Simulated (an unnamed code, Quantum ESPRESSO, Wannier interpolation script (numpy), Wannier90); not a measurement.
# MoP: intrinsic spin Hall effect, part 2 of 3

Aim: the intrinsic spin Hall conductivity of MoP and its change with filling.

Quantum ESPRESSO and Wannier90; PBEsol, plane waves, spinors with spin–orbit coupling; Wannier interpolation.

So far. Step 2 (SCF on spinors): The run, held to time reversal, converged; its Fermi energy lies at 17.31 eV on this program's zero.

### 7. Check of the interpolation

Level of this step: PBEsol plane-wave DFT on spinors with spin-orbit coupling, PseudoDojo norm-conserving fully relativistic potentials; Wannier interpolation (Wannier90).

Before any sum the model is held against the path.

Contents of w.win:

```
(the same file with)
geninterp = true
```

Started as:

```console
$ OMP_NUM_THREADS=1 postw90.x w > geninterp.out
```

Output:

```text
[excerpt: banners, tables of k-points and intermediate centres left out]
                                    SYSTEM
                                    ------
                              Lattice Vectors (Ang)
                    a_1     3.223000   0.000000   0.000000
                    a_2    -1.611500   2.791200   0.000000
                    a_3     0.000000   0.000000   3.191000
                   Unit Cell Volume:      28.70635  (Ang^3)
                        Reciprocal-Space Vectors (Ang^-1)
                    b_1     1.949483   1.125535  -0.000000
                    b_2     0.000000   2.251070   0.000000
                    b_3     0.000000  -0.000000   1.969033
 *----------------------------------------------------------------------------*
 |   Site       Fractional Coordinate          Cartesian Coordinate (Ang)     |
 +----------------------------------------------------------------------------+
 | mo   1   0.00000   0.00000   0.00000   |    0.00000   0.00000   0.00000    |
 | p    1   0.33333   0.66667   0.50000   |   -0.00000   1.86080   1.59550    |
 *----------------------------------------------------------------------------*
 *-------------------------------- POSTW90 -----------------------------------*
 |  Number of Wannier Functions               :                26             |
 |  Number of electrons per state             :                 1             |
 |  Scissor shift applied to conduction bands :             0.000             |
 |  Number of valence bands                   :       not defined             |
 |  Fermi energy (eV)                         :             0.000             |
 |  Output verbosity (1=low, 5=high)          :                 1             |
 |  Timing Level (1=low, 5=high)              :                 1             |
[... cut ...]
 *----------------------------------------------------------------------------*
 *----------------------------------------------------------------------------*
 *------------------------Generic Band Interpolation--------------------------*
 |  Compute Properties at given k-points      :                 T             |
 |  Calculate band gradients                  :                 F             |
 |  Write data into a single file             :                 T             |
 *----------------------------------------------------------------------------*
 *---------------------------------- K-MESH ----------------------------------*
 +----------------------------------------------------------------------------+
 |                    Distance to Nearest-Neighbour Shells                    |
 |                    ------------------------------------                    |
 |          Shell             Distance (Ang^-1)          Multiplicity         |
 |          -----             -----------------          ------------         |
 +----------------------------------------------------------------------------+
 | The b-vectors are chosen automatically                                     |
 | The following shells are used:                       1,  2                 |
 +----------------------------------------------------------------------------+
 |                        Shell   # Nearest-Neighbours                        |
 |                        -----   --------------------                        |
 |                          1               6                                 |
 |                          2               2                                 |
 +----------------------------------------------------------------------------+
 | Completeness relation is fully satisfied [Eq. (B1), PRB 56, 12847 (1997)]  |
 +----------------------------------------------------------------------------+
 |                  b_k Vectors (Ang^-1) and Weights (Ang^2)                  |
 |                  ----------------------------------------                  |
 |            No.         b_k(x)      b_k(y)      b_k(z)        w_b           |
 |            ---        --------------------------------     --------        |
 +----------------------------------------------------------------------------+
 |                           b_k Directions (Ang^-1)                          |
 |                           -----------------------                          |
 |            No.           x           y           z                         |
 |            ---        --------------------------------                     |
 +----------------------------------------------------------------------------+
 Reading restart information from file w.chk :
 written on   at 21:19:44 ... done
 *---------------------------------------------------------------------------*
 |                      Generic Band Interpolation routines                  |
 *---------------------------------------------------------------------------*
 |                                All done.                                  |
 *---------------------------------------------------------------------------*
 *===========================================================================*
 *===========================================================================*
 All done: postw90 exiting
```

Wannier model against the run's bands. The electronic bands at the labelled points (eV, zero at the Fermi level; # counts the bands kept):

| point | #7 | #8 | #9 | #10 | #11 | #12 | #13 | #14 |
| --- | --- | --- | --- | --- | --- | --- | --- | --- |
| Γ | -0.71 | -0.71 | 0.21 | 0.21 | 0.31 | 0.31 | 5.25 | 5.25 |
| halfway | -2.44 | -2.44 | -0.11 | -0.11 | 1.69 | 1.69 | 2.99 | 2.99 |
| M | -1.30 | -1.30 | -0.45 | -0.45 | 1.67 | 1.67 | 2.47 | 2.47 |
| halfway | -1.11 | -1.04 | -0.97 | -0.94 | 1.01 | 1.02 | 1.84 | 1.89 |
| K | -1.57 | -1.50 | -0.16 | -0.01 | 0.57 | 0.59 | 0.64 | 0.78 |
| halfway | -2.31 | -2.31 | -0.44 | -0.40 | 1.37 | 1.46 | 2.44 | 2.56 |
| Γ | -0.71 | -0.71 | 0.21 | 0.21 | 0.31 | 0.31 | 5.25 | 5.25 |
| halfway | -1.29 | -1.26 | -1.26 | -1.16 | -0.34 | -0.34 | 5.04 | 5.11 |
| A | -1.78 | -1.78 | -1.64 | -1.64 | 1.29 | 1.29 | 2.90 | 2.90 |
| halfway | -2.31 | -2.31 | -0.48 | -0.48 | 1.64 | 1.64 | 2.53 | 2.53 |
| L | -1.03 | -1.03 | 1.44 | 1.44 | 1.81 | 1.81 | 4.05 | 4.05 |

The same for DFT:

| point | #7 | #8 | #9 | #10 | #11 | #12 | #13 | #14 |
| --- | --- | --- | --- | --- | --- | --- | --- | --- |
| Γ | -0.71 | -0.71 | 0.21 | 0.21 | 0.31 | 0.31 | 4.11 | 4.11 |
| M | -1.28 | -1.28 | -0.45 | -0.45 | 1.69 | 1.69 | 2.34 | 2.34 |
| K | -1.59 | -1.51 | -0.17 | -0.02 | 0.63 | 0.65 | 0.69 | 0.85 |
| Γ | -0.71 | -0.71 | 0.21 | 0.21 | 0.31 | 0.31 | 4.11 | 4.11 |
| A | -1.78 | -1.78 | -1.64 | -1.64 | 1.29 | 1.29 | 2.90 | 2.90 |
| L | -1.09 | -1.09 | 1.41 | 1.41 | 1.80 | 1.80 | 3.54 | 3.54 |

This step gave:

* miss along the path near the Fermi energy, r.m.s.: 0.0168 eV
* miss along the path near the Fermi energy, largest: 0.0685 eV

### 8. Berry-phase sums

Now the model is summed over the zone. Several meshes show the convergence; the finer ones use the symmetry of the state to skip equivalent points.

A script takes Wannier90's subspace and gauge as they are, with no iterations of its own, and reads the exact spin matrices. Pairs of states closer than 0.02 eV are damped in the spin and orbital sums (the key broadening serves the optics alone). Meshes are rounded to multiples of the Wannier mesh, and the results are averaged over the point group, which imposes its zeros and equalities. 

Contents of berry.in:

```
seed = w
model = wannier90
reduce_mesh = true
fermi_energy = 17.31387
temperature = 300
threads = 2
electrons = 11
meshes = 30 30 24  60 60 48  95 95 76
outer_window = 3.17 49.8
frozen_window = 3.17 20.31
broadening = 0.2
plane = -0.0 -0.5 -0.5  0 1 0  0 0 1
plane_points = 61
node_window = 0.2
node_mesh = 14
```

Started as:

```console
$ python berry.py berry.in
```

Output:

```text
Wannier interpolation of Berry-phase quantities

 bands 54, functions 26, k-points 100 (5 5 4), neighbours 8
 states in the outer window: 50 to 52; frozen: 14 to 18
 subspace: Omega_I = 23.8897 A^2 [...]; least singular value of the projections 1.12e-01; [...]; share on the trial orbitals 0.9555
 total spread 42.3542 A^2
   n      centre (A)                     spread (A^2)
   1    0.0000    0.0000    0.0000     2.6254
   2    0.0000    0.0000    0.0000     2.6254
   3    0.0000    0.0000    0.0000     2.7116
   4    0.0000    0.0000    0.0000     2.7116
   5    0.0000    0.0668    0.0000     2.6455
   6    0.0000    0.0668    0.0000     2.6455
[...]
sums are averaged over 24 operations of the point group (12 with time reversal)
 Fermi level of the model for 11 electrons at 300 K: 17.2775 eV (-36 meV from the typed one)
 model ready after 11 s

 anomalous Hall conductivity at the Fermi level (S/cm)
   mesh            T = 0: yz          zx          xy    |  T: yz          zx          xy       seconds   points summed
   30   30   24          0.0         0.0         0.0  |         0.0         0.0         0.0      23.7     21600
   60   60   48          0.0         0.0         0.0  |         0.0         0.0         0.0      14.5     13300
   95   95   76          0.0         0.0         0.0  |         0.0         0.0         0.0      43.4     40000
 mesh 30 30 24: spin Hall z:xy x:yz y:zx     281.1     237.4     118.9; orbital    2069.9    2603.7    3483.1; Nernst   0.000   0.000   0.000
 mesh 60 60 48: spin Hall z:xy x:yz y:zx     268.7     236.9      95.7; orbital    2086.5    2600.4    3482.1; Nernst   0.000   0.000   0.000
 mesh 95 95 76: spin Hall z:xy x:yz y:zx     263.1     242.0      82.8; orbital    2087.9    2600.0    3482.4; Nernst   0.000   0.000   0.000
 largest part removed by the averaging on the shifted mesh 30 30 24 (noise of model and mesh): ahc 1, shc 9, ohc 9

 at the Fermi level, T = 300 K: states below 11.000, density of states 0.779 /eV a cell
[...]
plasma energies xx yy zz (eV):    5.181    5.181    6.024
[...]
spin Hall conductivity ((hbar/e) S/cm); rows current, columns field
   x         0.0        0.0        0.0
             0.0        0.0      242.0
             0.0      -82.8        0.0
   y         0.0        0.0     -242.0
             0.0        0.0        0.0
            82.8        0.0        0.0
   z         0.0      263.1        0.0
          -263.1        0.0        0.0
             0.0        0.0        0.0
 orbital (atom-centred) Hall conductivity ((hbar/e) S/cm); rows current, columns field
   x         0.0        0.0        0.0
             0.0        0.0     2600.0
             0.0    -3482.4        0.0
   y         0.0        0.0    -2600.0
             0.0        0.0        0.0
          3482.4        0.0        0.0
   z         0.0     2087.9        0.0
         -2087.9        0.0        0.0
             0.0        0.0        0.0
[...]
curvature map on 61 x 61 points: largest |Omega| x y z (A^2)       12.5        0.0        0.0

 touching points of neighbouring bands within 0.2 eV: 7 found (2 s; the search isn't exhaustive)
    k (fractional)              lower band  E-EF (eV)  Chern number
   0.0001  -0.0001   0.2829       13      -0.057 line or unresolved
  -0.1241   0.1242   0.0000       11       0.180 line or unresolved
   0.1244  -0.1245   0.0000       11       0.180 line or unresolved
   0.1996  -0.1996   0.0000       11       0.033 line or unresolved
  -0.1997   0.1997   0.0000       11       0.033 line or unresolved
   0.2899  -0.2898   0.0000       11      -0.163 line or unresolved
  -0.2905   0.2905   0.0000       11      -0.164 line or unresolved

 done after 99 s
```

Wall time 99 s (2 threads); peak memory 0.29 GiB; 3.1 min of CPU time.

Counting electrons on the dense mesh moves the Fermi energy by -36 meV from the typed one; the mesh and smearing of the self-consistent run and the miss of the model all enter. All sums of the script use the moved value.

The model follows the run's bands within 1.5 eV of the Fermi energy to 17 meV r.m.s. and 68 meV at worst, inside the 50 and 400 meV that were set as limits.

On the meshes from coarse to fine the spin Hall component z:xy at 300 K reads 281, 269 and 263 (hbar/e) S/cm. The last step changes it by about 2 %, so at the Fermi energy the sum has settled for this model.

T = 300 K, mesh [95, 95, 76]. The spin Hall conductivity by shift of the Fermi energy, zero at the neutral filling; values in (hbar/e) S/cm:

| shift of the Fermi energy (eV) | z:xy | x:yz | y:zx |
| --- | --- | --- | --- |
| -1.50 | -137 | -158 | -273 |
| -1.40 | -87.3 | -284 | -253 |
| -1.35 | -64.3 | -336 | -220 |
| -1.25 | -22.8 | -402 | -263 |
| -1.20 | -3.8 | -426 | -269 |
| -1.10 | 26.6 | -352 | -230 |
| -1.00 | 55.1 | -140 | -173 |
| -0.95 | 71.8 | -22.7 | -89.9 |
| -0.85 | 104 | 198 | 203 |
| -0.75 | 106 | 262 | 238 |
| -0.70 | 94 | 280 | 268 |
| -0.60 | 97 | 324 | 262 |
| -0.55 | 121 | 349 | 281 |
| -0.45 | 160 | 384 | 261 |
| -0.35 | 187 | 361 | 235 |
| -0.30 | 196 | 339 | 206 |
| -0.20 | 218 | 293 | 180 |
| -0.10 | 236 | 262 | 131 |
| -0.05 | 250 | 249 | 113 |
| 0.00 | 263 | 242 | 82.8 |
| 0.05 | 279 | 233 | 66 |
| 0.10 | 294 | 227 | 42.6 |
| 0.20 | 337 | 212 | -5.3 |
| 0.30 | 373 | 196 | -44.5 |
| 0.35 | 356 | 196 | -49.7 |
| 0.45 | 304 | 191 | -62.6 |
| 0.55 | 268 | 147 | -56.2 |
| 0.60 | 258 | 108 | -44.7 |
| 0.70 | 192 | 57.3 | -39.9 |
| 0.75 | 144 | 37.3 | -62.7 |
| 0.85 | 82.2 | 25.9 | -94.8 |
| 0.95 | 45.8 | 26 | -94.2 |
| 1.00 | 16.1 | 21.6 | -90.2 |
| 1.10 | -112 | 13 | -65.1 |
| 1.20 | -222 | 8.4 | -47.5 |
| 1.25 | -217 | 8 | -23.9 |
| 1.35 | -93.7 | -1.4 | 31.8 |
| 1.40 | -46.6 | -18.7 | 51.1 |
| 1.50 | -7.9 | -62.6 | 67.3 |

Sign(Ω) log10(1 + |Ω|/Å²), Ω along x of the filled states over k along [0.0, 1.0, 0.0] and k along [0.0, 0.0, 1.0].

Ten even steps from '_' (-0.70) to '@' (0.70), each cell a mean:
```
====================++++++++==++++++++++++==================
------============++++++++++++++++++++++++============------
--------------====++++++++++++++++++**++++====--------------
--------------====++******++++++++******++====--------------
==------::::----==++********++++++******++==----::::------==
====----::::----==++******++====++******++==----::::----====
======----::----==++******++====++******++==----::----======
++++++==--::::--==++******++====++******++==--::::--==++++++
******++....::--==++****##**====**##****++==--::....++******
++--::____::--==++++++++++++****++++++++++++==--::____::--++
__....::::--====++==--================--==++====--::::....__
@@%%%%####**++++==++**++++++++++++++++**++==++++**####%%%%@@
==**##@@@@##**++============----============++**##@@@@##**==
------==%%%%##**++==----::--++++--::----==++**##%%%%==------
======++**####**++==------==++++==------==++**####**++======
++++++****##****++==------==++++==------==++****##****++++++
++++****####****++==------==++++==------==++****####****++++
++******####****++==------======--------==++****####******++
**************++++==------========------==++++**************
**************++++====--==================++++**************
******++++++++++++========================++++++++++++******
++++++++++++++++++======================++++++++++++++++++++
```
Columns: k along [0.0, 1.0, 0.0] from -0.5 to 0.5; rows upwards: k along [0.0, 0.0, 1.0] from -0.5 to 0.5.

Touching points found near the Fermi energy:

| k1 | k2 | k3 | lower band of the model | E - EF (eV) | Chern number (0: line or unresolved) |
| --- | --- | --- | --- | --- | --- |
| 1.00e-4 | -1.00e-4 | 0.2829 | 13 | -0.057 | 0 |
| -0.1241 | 0.1242 | 0 | 11 | 0.18 | 0 |
| 0.1244 | -0.1245 | 0 | 11 | 0.18 | 0 |
| 0.1996 | -0.1996 | 0 | 11 | 0.033 | 0 |
| -0.1997 | 0.1997 | 0 | 11 | 0.033 | 0 |
| 0.2899 | -0.2898 | 0 | 11 | -0.163 | 0 |
| -0.2905 | 0.2905 | 0 | 11 | -0.164 | 0 |

[end of part 2 of 3]

[Logs and program files are shortened in this print: banners, set-up blocks, solver, clock and traceback lines can be left out without a mark of their own.]

[Logs are printed without paths, hosts, clocks, repeated set-up lines and the standing remarks that a program may print on its own settings, such as how far it seeks lower states.]

[Hosts, paths, dates, database ids (printed as entryN), source tags and the programs' standing remarks are cut or masked in the printed files.]

[Where a cell is said to come from a database of computed structures, the database is the Materials Project.]

[Lattice constants of own cells that a recipe calls measured were typed without a cited source.]

[This study's Quantum ESPRESSO runs used version 7.5.]
